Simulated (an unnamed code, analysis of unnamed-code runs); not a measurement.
## The self-interstitial Al_i (6-fold void) in AlH3 (R-3c) at charge +2

How does the lattice of AlH3 (R-3c) respond to Al_i (6-fold void) at charge +2, and which states lie at the filling edge? The model is a cell of 64 host atoms with 1 Al put in.

Method: plane-wave PAW DFT, r2SCAN; relaxation and single points of a defect supercell at fixed charge in a uniform background, in the unnamed code.

## Step 1: Set-up

The cell holds 65 atoms: 17 Al and 48 H. Its edges and angles: a = 9.364 Å, b = 9.364 Å, c = 9.364 Å, α = 56.5°, β = 56.5°, γ = 56.5°. It derives from AlH3 (space group R-3c). Nearest the centre at fractional (0.091, 0.091, 0.091): Al65 at 0.00 Å, H16 at 1.81 Å, H19 at 1.81 Å, H36 at 1.81 Å, H15 at 1.84 Å, H37 at 1.84 Å, H22 at 1.84 Å, Al2 at 2.13 Å. The cell carries charge +2.

Screening for the image-charge correction: ε∞ = (4.62, 4.62, 4.82), ε0 = (11.29, 11.29, 13.67), computed on the host (DFPT, PBEsol, on the r2SCAN cell), and a cell off the functional's own equilibrium shifts the ionic part.

The cell's shortest repeat is 8.9 Å.

The run is spin-polarised, with the moment locked to 1 μB.

## Step 2: Geometry, r2SCAN

Each atom starts 0.05 Å or so off its site in a random direction: a symmetric start keeps its symmetry, and would miss off-centre moves and Jahn–Teller distortions. Forces are taken at the zone centre alone. The cell holds 2 electrons fewer than the neutral one, with a uniform background that keeps it neutral on the whole. The electron count is odd, so at least one spin is unpaired; this run locks the moment at 1 μB.

File qp2_M1.relax_smeared/input.yaml:

```yaml
crystal:
  lattice:
    - [4.43282735, 2.5592941, 7.84086127]
    - [-4.43282735, 2.5592941, 7.84086127]
    - [0.0, -5.11858809, 7.8408613]
  atoms:
    - { symbol: Al, position: [0.25, 0.25, 0.25] }
    - { symbol: Al, position: [0.0, 0.0, 0.0] }
    - { symbol: H, position: [0.18866411, 0.375, 0.06133589] }
    - { symbol: H, position: [0.375, 0.06133589, 0.18866411] }
    - { symbol: H, position: [0.43866411, 0.31133589, 0.125] }
    - { symbol: H, position: [0.125, 0.43866411, 0.31133589] }
    - { symbol: H, position: [0.31133589, 0.125, 0.43866411] }
    - { symbol: H, position: [0.06133589, 0.18866411, 0.375] }
    - { symbol: Al, position: [0.25, 0.25, 0.75] }
    - { symbol: Al, position: [0.0, 0.0, 0.5] }
    - { symbol: H, position: [0.18866411, 0.375, 0.56133589] }
    - { symbol: H, position: [0.375, 0.06133589, 0.68866411] }
    - { symbol: H, position: [0.43866411, 0.31133589, 0.625] }
    - { symbol: H, position: [0.125, 0.43866411, 0.81133589] }
    - { symbol: H, position: [0.31133589, 0.125, 0.93866411] }
    - { symbol: H, position: [0.06133589, 0.18866411, 0.875] }
    - { symbol: Al, position: [0.25, 0.75, 0.25] }
    - { symbol: Al, position: [0.0, 0.5, 0.0] }
    - { symbol: H, position: [0.18866411, 0.875, 0.06133589] }
    - { symbol: H, position: [0.375, 0.56133589, 0.18866411] }
    - { symbol: H, position: [0.43866411, 0.81133589, 0.125] }
    - { symbol: H, position: [0.125, 0.93866411, 0.31133589] }
    - { symbol: H, position: [0.31133589, 0.625, 0.43866411] }
    - { symbol: H, position: [0.06133589, 0.68866411, 0.375] }
    - { symbol: Al, position: [0.25, 0.75, 0.75] }
    - { symbol: Al, position: [0.0, 0.5, 0.5] }
    - { symbol: H, position: [0.18866411, 0.875, 0.56133589] }
    - { symbol: H, position: [0.375, 0.56133589, 0.68866411] }
    - { symbol: H, position: [0.43866411, 0.81133589, 0.625] }
    - { symbol: H, position: [0.125, 0.93866411, 0.81133589] }
    - { symbol: H, position: [0.31133589, 0.625, 0.93866411] }
    - { symbol: H, position: [0.06133589, 0.68866411, 0.875] }
    - { symbol: Al, position: [0.75, 0.25, 0.25] }
    - { symbol: Al, position: [0.5, 0.0, 0.0] }
    - { symbol: H, position: [0.68866411, 0.375, 0.06133589] }
    - { symbol: H, position: [0.875, 0.06133589, 0.18866411] }
    - { symbol: H, position: [0.93866411, 0.31133589, 0.125] }
    - { symbol: H, position: [0.625, 0.43866411, 0.31133589] }
    - { symbol: H, position: [0.81133589, 0.125, 0.43866411] }
    - { symbol: H, position: [0.56133589, 0.18866411, 0.375] }
    - { symbol: Al, position: [0.75, 0.25, 0.75] }
    - { symbol: Al, position: [0.5, 0.0, 0.5] }
    - { symbol: H, position: [0.68866411, 0.375, 0.56133589] }
    - { symbol: H, position: [0.875, 0.06133589, 0.68866411] }
    - { symbol: H, position: [0.93866411, 0.31133589, 0.625] }
    - { symbol: H, position: [0.625, 0.43866411, 0.81133589] }
    - { symbol: H, position: [0.81133589, 0.125, 0.93866411] }
    - { symbol: H, position: [0.56133589, 0.18866411, 0.875] }
    - { symbol: Al, position: [0.75, 0.75, 0.25] }
    - { symbol: Al, position: [0.5, 0.5, 0.0] }
    - { symbol: H, position: [0.68866411, 0.875, 0.06133589] }
    - { symbol: H, position: [0.875, 0.56133589, 0.18866411] }
    - { symbol: H, position: [0.93866411, 0.81133589, 0.125] }
    - { symbol: H, position: [0.625, 0.93866411, 0.31133589] }
    - { symbol: H, position: [0.81133589, 0.625, 0.43866411] }
    - { symbol: H, position: [0.56133589, 0.68866411, 0.375] }
    - { symbol: Al, position: [0.75, 0.75, 0.75] }
    - { symbol: Al, position: [0.5, 0.5, 0.5] }
    - { symbol: H, position: [0.68866411, 0.875, 0.56133589] }
    - { symbol: H, position: [0.875, 0.56133589, 0.68866411] }
    - { symbol: H, position: [0.93866411, 0.81133589, 0.625] }
    - { symbol: H, position: [0.625, 0.93866411, 0.81133589] }
    - { symbol: H, position: [0.81133589, 0.625, 0.93866411] }
    - { symbol: H, position: [0.56133589, 0.68866411, 0.875] }
    - { symbol: Al, position: [0.090567, 0.090567, 0.090567] }
  host:
    repeats: [2, 2, 2]
    atoms:
      - { symbol: Al, position: [0.5, 0.5, 0.5] }
      - { symbol: Al, position: [0.0, 0.0, 0.0] }
      # ... 6 more atoms of the perfect host
total_charge: 2
basis:
  ecutwfc: 500
  xc_grid: 2
hamiltonian:
  xc: r2scan
kpoints:
  mp_grid: { grid: [1, 1, 1] }
magnetization:
  spin_polarized: true
  initial_magnetization: 1
  spin_locking: { lock_magnetization: hard }
scf:
  occupations: { method: fermi_dirac, width: 0.01 }
  max_iter: 100
output:
  forces: true
  charged_corrections:
    epsilon: [4.62, 4.62, 4.82]
    static_epsilon: [11.29, 11.29, 13.67]
    defect_position: [0.090567, 0.090567, 0.090567]
relax:
  f_tol: 0.01
  max_steps: 80
  random_displacement: { amplitude: 0.05, seed: 9576 }
checkpoint:
  write: "../qp2_M1.relax_smeared.run"
  compress: false
  write_wavefunctions: true
  write_every: 100000
```

On the command line:

```sh
> dft run input.yaml --threads 4 --pin off --max-ram 7536MiB --backend cpu --events-out ev --progress --plain --runs-dir out
```

Numbers of over 12 decimals in the logs are rounded to 6 here.

The program printed:

```text
[... repeated set-up lines and file paths are left out, and long positions are rounded to six places ...]
Warning: This run holds its total moment fixed (magnetization.spin_locking.lock_magnetization: hard) and mixes its density by anderson or broyden (scf.mixing.algorithm, typed or taken by auto). [...]
Engine: dft, aarch64-unknown-linux-gnu
Pseudopotentials: kind: paw
Pseudopotential: Al, paw, valence charge 3, recommended cutoff 500 eV (meta_gga), Al.paw
Pseudopotential: H, paw, valence charge 1, recommended cutoff 500 eV (meta_gga), H.paw
Functional definition: r2SCAN
  parameter k0 = 0.174
  parameter k1 = 0.065
  parameter a1 = 4.9479
  exchange = r2scan_x(k0 = k0, k1 = k1, a1 = a1)
  correlation = r2scan_c
Crystal: 65 atoms, lattice volume = 533.723 Å³
Basis set: ecut = 500 eV, 13541 PW (Γ), exchange–correlation on 144×144×144 points (8 copies of the dense FFT grid, shifted against one another)
Bands: 114, of which v1, the nominal top of the filled ones, is band 49 counted from 1 (48 counted from 0)
Symmetry: 1 space group operations
k-points: 1
Non-local potential: Al, projectors of the file, l = 0: 2, l = 1: 2, l = 2: 1
Non-local potential: H, projectors of the file, l = 0: 2, l = 1: 1
PAW form: soft (Blöchl's): semilocal exchange-correlation on the pseudo side does not see the compensation charge
PAW frozen core: Al, regenerated for the run's functional (the file was generated under x = pbe(κ = 0.804, μ = 0.219515), c = pbe(β = 0.066725))
PAW one-centre angular grid: Al, 302 points (default); XC on 160 Gauss nodes
PAW one-centre angular grid: H, 302 points (default); XC on 160 Gauss nodes
Initial density: superposition of atomic densities (chi_scale 0.1, normalization cell, long waves kept (reshape's long-wave potential 0.04 eV rms))
Starting moments: Σ|m| = 1 μB on 65 of 65 sites
Initial wavefunctions: pseudopotential atomic-orbital guess
Functional: x = r2scan, c = r2scan; τ floored in thin density (d = 2e-4 eV/Å³)
SCF iter   1: F=—  HF=-9962.244719 eV  |F-HF|=—  |Δ(HF+E_count)|=         —  Δρ=4.73e-2 (↑4.57e-2 ↓4.73e-2)  dr2=3.64e1  dr2_τ=8.92e-2  dr2_m=1.32e-2  M=1.000 μB ∫|m|=1.009 μB  β_m=1.20  ethr=3.10e-3  ⟨swp⟩=6.0  Hψ=1154  notcnv=0  defer=78
preconditioner: auto → Resta (q_TF=auto, 2.053 Å⁻¹)  ε∞=2.6  [insulator: Δε(μ)=0.458 eV  Ē_g=12.633 eV  σ=0.010 eV  W_gap=1.00  n_scr=70 (ndim 8)  ℏωp=15.8 eV  f_vac=0.000  D(μ)=0.00/eV (n_scr^D=0)  ε∞_Penn≈2.6]
spin=Collinear: Resta preconditioning applied to the charge; magnetization (m = ρ↑ − ρ↓) channel mixes plain (no charge-response kernel on spin).
SCF iter   2: F=—  HF=-9959.176638 eV  |F-HF|=—  |Δ(HF+E_count)|=    3.07e0  Δρ=3.31e-2 (↑3.27e-2 ↓3.31e-2)  dr2=1.83e1  dr2_τ=9.03e-2  dr2_m=1.41e-3  M=1.000 μB ∫|m|=1.135 μB  β_m=1.20  ethr=3.10e-3  ⟨swp⟩=2.5  Hψ=325  notcnv=0  defer=118  κ⁻¹=1.0e0(r=1)
SCF iter   3: F=—  HF=-9957.098881 eV  |F-HF|=—  |Δ(HF+E_count)|=    2.08e0  Δρ=4.39e-3 (↑4.05e-3 ↓4.39e-3)  dr2=4.99e-1  dr2_τ=3.08e-3  dr2_m=1.40e-3  M=1.000 μB ∫|m|=1.311 μB  β_m=1.20  ethr=3.10e-3  ⟨swp⟩=2.5  Hψ=221  notcnv=0  defer=118  κ⁻¹=4.6e-3(r=2)
SCF iter   4: F=—  HF=-9957.153392 eV  |F-HF|=—  |Δ(HF+E_count)|=   5.45e-2  Δρ=2.48e-3 (↑2.48e-3 ↓2.31e-3)  dr2=9.69e-2  dr2_τ=1.34e-3  dr2_m=3.37e-4  M=1.000 μB ∫|m|=1.214 μB  β_m=1.20  ethr=5.15e-4  ⟨swp⟩=2.0  Hψ=277  notcnv=0  defer=118  κ⁻¹=2.3e-3(r=3)
SCF iter   5: F=—  HF=-9957.194319 eV  |F-HF|=—  |Δ(HF+E_count)|=   4.09e-2  Δρ=1.31e-3 (↑1.29e-3 ↓1.31e-3)  dr2=1.74e-2  dr2_τ=4.71e-4  dr2_m=4.82e-5  M=1.000 μB ∫|m|=1.220 μB  β_m=1.20  ethr=9.99e-5  ⟨swp⟩=2.0  Hψ=220  notcnv=0  defer=118  κ⁻¹=1.7e-4(r=4)
SCF iter   6: F=—  HF=-9957.205454 eV  |F-HF|=—  |Δ(HF+E_count)|=   1.11e-2  Δρ=3.93e-4 (↑3.79e-4 ↓3.93e-4)  dr2=1.89e-3  dr2_τ=3.94e-5  dr2_m=6.80e-5  M=1.000 μB ∫|m|=1.235 μB  β_m=1.20  ethr=1.79e-5  ⟨swp⟩=2.5  Hψ=221  notcnv=0  defer=118  κ⁻¹=5.4e-5(r=5)
SCF iter   7: F=—  HF=-9957.207539 eV  |F-HF|=—  |Δ(HF+E_count)|=   2.08e-3  Δρ=1.17e-4 (↑1.10e-4 ↓1.17e-4)  dr2=2.65e-4  dr2_τ=1.42e-6  dr2_m=1.86e-5  M=1.000 μB ∫|m|=1.227 μB  β_m=1.20  ethr=1.95e-6  ⟨swp⟩=2.0  Hψ=338  notcnv=0  defer=118  κ⁻¹=1.2e-5(r=6)
SCF iter   8: F=—  HF=-9957.207708 eV  |F-HF|=—  |Δ(HF+E_count)|=   1.70e-4  Δρ=6.81e-5 (↑6.81e-5 ↓6.41e-5)  dr2=1.24e-4  dr2_τ=5.48e-7  dr2_m=1.69e-6  M=1.000 μB ∫|m|=1.224 μB  β_m=1.20  ethr=2.73e-7  ⟨swp⟩=2.0  Hψ=212  notcnv=0  defer=118  κ⁻¹=1.8e-6(r=7)
SCF iter   9: F=—  HF=-9957.207735 eV  |F-HF|=—  |Δ(HF+E_count)|=   2.67e-5  Δρ=3.29e-5 (↑3.05e-5 ↓3.29e-5)  dr2=2.43e-5  dr2_τ=1.39e-7  dr2_m=4.55e-7  M=1.000 μB ∫|m|=1.225 μB  β_m=1.20  ethr=1.28e-7  ⟨swp⟩=2.0  Hψ=203  notcnv=0  defer=118  κ⁻¹=7.2e-7(r=8)
SCF iter  10: F=—  HF=-9957.207748 eV  |F-HF|=—  |Δ(HF+E_count)|=   1.30e-5  Δρ=1.73e-5 (↑1.73e-5 ↓1.66e-5)  dr2=4.01e-6  dr2_τ=5.57e-8  dr2_m=1.80e-7  M=1.000 μB ∫|m|=1.224 μB  β_m=1.20  ethr=2.51e-8  ⟨swp⟩=2.0  Hψ=206  notcnv=0  defer=118  κ⁻¹=1.2e-7(r=8)
SCF iter  11: F=—  HF=-9957.207751 eV  |F-HF|=—  |Δ(HF+E_count)|=   2.53e-6  Δρ=1.08e-5 (↑1.05e-5 ↓1.08e-5)  dr2=1.62e-6  dr2_τ=2.26e-8  dr2_m=4.55e-8  M=1.000 μB ∫|m|=1.224 μB  β_m=1.20  ethr=2.58e-9  ⟨swp⟩=4.0  Hψ=446  notcnv=0  κ⁻¹=2.2e-6(r=8)
SCF iter  12: F=—  HF=-9957.207752 eV  |F-HF|=—  |Δ(HF+E_count)|=   1.11e-6  Δρ=3.22e-6 (↑3.21e-6 ↓3.22e-6)  dr2=1.13e-7  dr2_τ=1.77e-9  dr2_m=1.03e-8  M=1.000 μB ∫|m|=1.224 μB  β_m=1.20  ethr=1.67e-9  ⟨swp⟩=3.0  Hψ=430  notcnv=0  κ⁻¹=3.2e-6(r=8)
SCF iter  13: F=-9957.207752 eV  HF=-9957.207752 eV  |F-HF|=1.69e-8  |Δ(HF+E_count)|=   6.11e-8  Δρ=1.38e-6 (↑1.27e-6 ↓1.38e-6)  dr2=2.85e-8  dr2_τ=2.91e-10  dr2_m=1.14e-9  M=1.000 μB ∫|m|=1.224 μB  ethr=1.17e-10  ⟨swp⟩=3.0  Hψ=398  notcnv=0
SCF 1 converged in 13 iterations: F = -9957.207752 eV  dr2 = 2.85e-8
  greatest PAW one-centre occupation: 0.520 electrons in one spin orbital (limit 2), on the Al atom at site 1 (counted from 0), in its partial waves of l = 0
relax step   1: F+E_penalty+E_count = -9957.20775174 eV  Δ(F+E_penalty+E_count) = +0.000e0 eV  max|allowed force component| = 7.788e0 eV/Å  Δτ_max = 0.0000 Å  (13 SCF iters, dr2 threshold 2.50e-6 eV, accepted)
[... the SCF cycles and remarks between the steps are left out from here to the last step ...]
relax step   2: F+E_penalty+E_count = -9960.85225911 eV  Δ(F+E_penalty+E_count) = -3.645e0 eV  max|allowed force component| = 2.408e0 eV/Å  Δτ_max = 0.1996 Å  (8 SCF iters, dr2 threshold 1.00e-4 eV, accepted)
relax step   3: F+E_penalty+E_count = -9961.38919035 eV  Δ(F+E_penalty+E_count) = -5.369e-1 eV  max|allowed force component| = 4.235e-1 eV/Å  Δτ_max = 0.2000 Å  (8 SCF iters, dr2 threshold 1.00e-4 eV, accepted)
[...]
SCF iter   2: F=—  HF=-9961.581607 eV  |F-HF|=—  |Δ(HF+E_count)|=   6.24e-5  Δρ=1.25e-4 (↑1.24e-4 ↓1.25e-4)  dr2=2.45e-4  dr2_τ=6.63e-7  dr2_m=1.14e-8  M=1.000 μB ∫|m|=1.240 μB  β_m=1.20  ethr=4.87e-7  ⟨swp⟩=1.0  Hψ=264  notcnv=0  defer=118  κ⁻¹=1.0e0(r=1)
SCF iter   3: F=—  HF=-9961.581591 eV  |F-HF|=—  |Δ(HF+E_count)|=   1.53e-5  Δρ=1.72e-5 (↑1.72e-5 ↓1.63e-5)  dr2=6.27e-6  dr2_τ=1.46e-8  dr2_m=4.21e-8  M=1.000 μB ∫|m|=1.240 μB  β_m=1.20  ethr=2.53e-7  ⟨swp⟩=2.5  Hψ=206  notcnv=0  defer=118  κ⁻¹=1.8e-2(r=2)
SCF iter   4: F=—  HF=-9961.581685 eV  |F-HF|=—  |Δ(HF+E_count)|=   9.39e-5  Δρ=8.18e-6 (↑8.18e-6 ↓7.99e-6)  dr2=2.06e-6  dr2_τ=2.95e-9  dr2_m=1.91e-9  M=1.000 μB ∫|m|=1.240 μB  β_m=1.20  ethr=6.46e-9  ⟨swp⟩=3.0  Hψ=207  notcnv=0  defer=118  κ⁻¹=2.7e-3(r=3)
SCF iter   5: F=—  HF=-9961.581685 eV  |F-HF|=—  |Δ(HF+E_count)|=   1.51e-8  Δρ=2.94e-6 (↑2.94e-6 ↓2.65e-6)  dr2=8.58e-8  dr2_τ=1.02e-9  dr2_m=5.35e-9  M=1.000 μB ∫|m|=1.240 μB  β_m=1.20  ethr=1.03e-10  ⟨swp⟩=3.0  Hψ=600  notcnv=0  κ⁻¹=2.0e-4(r=4)
SCF iter   6: F=—  HF=-9961.581685 eV  |F-HF|=—  |Δ(HF+E_count)|=   6.64e-8  Δρ=1.65e-6 (↑1.59e-6 ↓1.65e-6)  dr2=4.00e-8  dr2_τ=3.21e-10  dr2_m=3.34e-10  M=1.000 μB ∫|m|=1.240 μB  β_m=1.20  ethr=8.84e-11  ⟨swp⟩=4.0  Hψ=432  notcnv=0  κ⁻¹=5.3e-5(r=5)
SCF iter   7: F=—  HF=-9961.581685 eV  |F-HF|=—  |Δ(HF+E_count)|=   2.66e-8  Δρ=6.45e-7 (↑6.37e-7 ↓6.45e-7)  dr2=4.93e-9  dr2_τ=5.12e-11  dr2_m=3.96e-10  M=1.000 μB ∫|m|=1.240 μB  β_m=1.20  ethr=4.12e-11  ⟨swp⟩=3.5  Hψ=431  notcnv=0  κ⁻¹=1.7e-5(r=6)
SCF iter   8: F=-9961.581685 eV  HF=-9961.581685 eV  |F-HF|=5.86e-10  |Δ(HF+E_count)|=   8.93e-9  Δρ=2.53e-7 (↑2.34e-7 ↓2.53e-7)  dr2=8.53e-10  dr2_τ=6.04e-12  dr2_m=4.07e-11  M=1.000 μB ∫|m|=1.240 μB  ethr=5.09e-12  ⟨swp⟩=3.0  Hψ=398  notcnv=0
SCF 6 converged in 8 iterations: F = -9961.581685 eV  dr2 = 8.53e-10
relax step   6: F+E_penalty+E_count = -9961.58168523 eV  Δ(F+E_penalty+E_count) = -2.901e-4 eV  max|allowed force component| = 5.324e-3 eV/Å  Δτ_max = 0.0047 Å  (8 SCF iters, accepted)
NSCF: frozen V_eff on 1 k-points
the band table was solved once a step of the walk had ended and its energy, with any forces and stress, was formed, with the checks that follow a solve (1493 applications of the Hamiltonian). They found nothing against the state; [...]
iter 1 solved again at ethr=1.00e-12 eV; its pass at ethr=3.10e-3 eV (dr2=8.54e-10 eV) is discarded
SCF iter   1: F=—  HF=-9961.581685 eV  |F-HF|=—  |Δ(HF+E_count)|=         —  Δρ=2.53e-7 (↑2.34e-7 ↓2.53e-7)  dr2=8.55e-10  dr2_τ=6.02e-12  dr2_m=4.12e-11  M=1.000 μB ∫|m|=1.240 μB  β_m=1.20  ethr=1.00e-12  ⟨swp⟩=2.0  Hψ=700  notcnv=0
SCF iter   2: F=-9961.581685 eV  HF=-9961.581685 eV  |F-HF|=3.22e-10  |Δ(HF+E_count)|=  4.69e-10  Δρ=1.70e-7 (↑1.65e-7 ↓1.70e-7)  dr2=4.48e-10  dr2_τ=3.01e-12  dr2_m=3.57e-12  M=1.000 μB ∫|m|=1.240 μB  ethr=1.00e-12  ⟨swp⟩=2.0  Hψ=332  notcnv=0
SCF 7 converged in 2 iterations: F = -9961.581685 eV  dr2 = 4.48e-10
NSCF: frozen V_eff on 1 k-points
the band table was solved once a step of the walk had ended and its energy, with any forces and stress, was formed, with the checks that follow a solve (920 applications of the Hamiltonian). They found nothing against the state; [...]
SCF converged after 2 iterations
Stability not checked: this state was not tested for a lower state beside it, because the mixer in use, unlike msr1, does not test its closes by its own steps (another_mixer; see scf.mixing.algorithm and scf.lower_state_search)
Magnetization: 1.0000 μB (49.0000 up, 48.0000 down)
Absolute magnetization: 1.2408 μB (∫|ρ↑−ρ↓|, with the PAW one-centre terms)
Spin contamination: 0.0031 ħ² per cell (⟨S²⟩ above its minimum at these occupations)
Per-site moments (μB) at R_I (Å): [(0.014598, 0.707137), (0.020412, 0.676088), (0.000905218, 0.702574), [... 62 left out ...]
Free energy (F): -9961.581685 eV
Harris-Foulkes:  -9961.581685 eV  (|F-HF|=3.22e-10)
Internal energy: -9961.581685 eV  (E = F + TS)
E sigma→0 (E₀):  -9961.581685 eV
Fermi energy:    4.030311 (↑ 4.493155, ↓ 2.726493) eV
--- Per-component energies (eV) ---
  E_band       = -200.920150
  E_kinetic    = 1085.655651
  E_local      = -719.585566  (includes V_loc(G=0)·N_el)
  E_nonlocal   = 225.659651
  E_hartree    = 193.820044
  E_xc         = -1062.964306
  E_vxc        = -1135.727992  (∫ρ·V_xc dr)
  E_paw        = -8067.733569  (= ΣΔE_a)
  E_vpaw       = -91.048312  (= ΣTr[D̂ρ^β])
  E_aug_tail   = -0.023166  (compensation charges beyond the density's cutoff)
  E_vtau       = 46.509492  (kinetic-family band-sum trace: ∫τ·v_τ [+ j·A + Jᵃ·Aᵃ] dr)
  E_ewald      = -1615.388588
  E_core_change = -1.021837  (= ΣΔE_core)
  E_smearing   = -0.000000  (= −TS)
  E_closure    = 0.000000  (closes the sum)
  E_deformation_potential = 21.438720  (in the stress; not in F)
  Σ components = -9961.581685   (vs F -9961.581685, Δ=0.00e0)
--- Forces (eV/Å), atoms counted from 1 ---
  atom   1  Al    -0.00024686     0.00014758    -0.00154197
  atom   2  Al     0.00062253    -0.00024347    -0.00531580
  [... 6 atoms left out ...]
  atom   9  Al    -0.00191195     0.00035241     0.00002491
  [... 5 atoms left out ...]
  atom  15  H      0.00065418     0.00025994    -0.00096378
  atom  16  H     -0.00100071     0.00100553     0.00203424
  [... 2 atoms left out ...]
  atom  19  H      0.00238458     0.00012573     0.00140643
  [... 2 atoms left out ...]
  atom  22  H      0.00111426    -0.00103090    -0.00039825
  [... 10 atoms left out ...]
  atom  33  Al     0.00186510    -0.00114125    -0.00007515
  [... 2 atoms left out ...]
  atom  36  H      0.00008590    -0.00155476     0.00160579
  atom  37  H     -0.00007022     0.00010754    -0.00018264
  [... 27 atoms left out ...]
  atom  65  Al    -0.00107246     0.00019769     0.00236323
  max |Σ_I F_I| component: 5.13e-4 eV/Å
--- Charged-cell corrections in eV (Makov–Payne, q = +2.000 e, ε = [11.290, 11.290, 13.670]) ---
  F (periodic)     = -9961.581685  (uncorrected; the corrections below are reported, never added to it)
  E_corr1          = +0.852150  (monopole, q²α_M/2ε̄L, of the cell on which ε is isotropic)
  F Makov-Payne    = -9960.729535  (F + E_corr1; no measured alignment; for a localised charge, not one spread in a band: unchecked)
  no potential alignment in this run, which stands beside a crystal: run the host's input off dft write-host-input, and read the two finished runs by dft place-levels (neither reads a slab, a wire or a sheet, whose cell leaves a vacuum)
--- Band table (eV) ---
  k-point 0 ↑: bands = ["-8.1513", "-6.5532", "-5.7600", "-5.5542", [... 106 left out ...] "13.3700", "13.3987", "13.6851", "13.8394"]
  k-point 0 ↓: bands = ["-8.0411", "-6.4620", "-5.6704", "-5.4915", [... 106 left out ...] "13.4051", "13.4656", "13.7304", "13.8802"]
--- Relaxed structure (6 steps of the walk, 6 accepted, 0 SCFs on fresh bases) ---
  F+E_penalty+E_count = -9961.58168523 eV   max|allowed force component| = 5.324e-3 eV/Å
  atoms:
    - { symbol: Al, position: [0.251587, 0.252181, 0.251688] }
    - { symbol: Al, position: [-0.017418, -0.016807, -0.017307] }
    [... 6 atoms left out ...]
    - { symbol: Al, position: [0.259290, 0.267376, 0.719271] }
    [... 5 atoms left out ...]
    - { symbol: H, position: [0.295429, 0.126348, 0.954356] }
    - { symbol: H, position: [0.061875, 0.183770, 0.884532] }
    [... 2 atoms left out ...]
    - { symbol: H, position: [0.183132, 0.885066, 0.062010] }
    [... 2 atoms left out ...]
    - { symbol: H, position: [0.125704, 0.954894, 0.295538] }
    [... 10 atoms left out ...]
    - { symbol: Al, position: [0.719147, 0.259908, 0.266890] }
    [... 2 atoms left out ...]
    - { symbol: H, position: [0.884403, 0.062528, 0.183268] }
    - { symbol: H, position: [0.954220, 0.296071, 0.125787] }
    [... 27 atoms left out ...]
    - { symbol: Al, position: [0.091801, 0.092418, 0.091910] }
```

Wall time 86 s (4 threads of Arm Neoverse V1, shared host); peak memory 1.1 GiB.

(Continued in part 2 of 2.)

[Logs are printed without paths, hosts, clocks, repeated set-up lines and the standing remarks that a program may print on its own settings, such as how far it seeks lower states.]

[Hosts, paths, dates, database ids (printed as entryN), source tags and the programs' standing remarks are cut or masked in the printed files.]

[A defect's name tells the site on which it was built; relaxed atoms can leave that site.]

[For some hosts the program warned that the k-mesh of the response run may be too coarse for force constants and the static dielectric constant; such warnings are not shown here.]
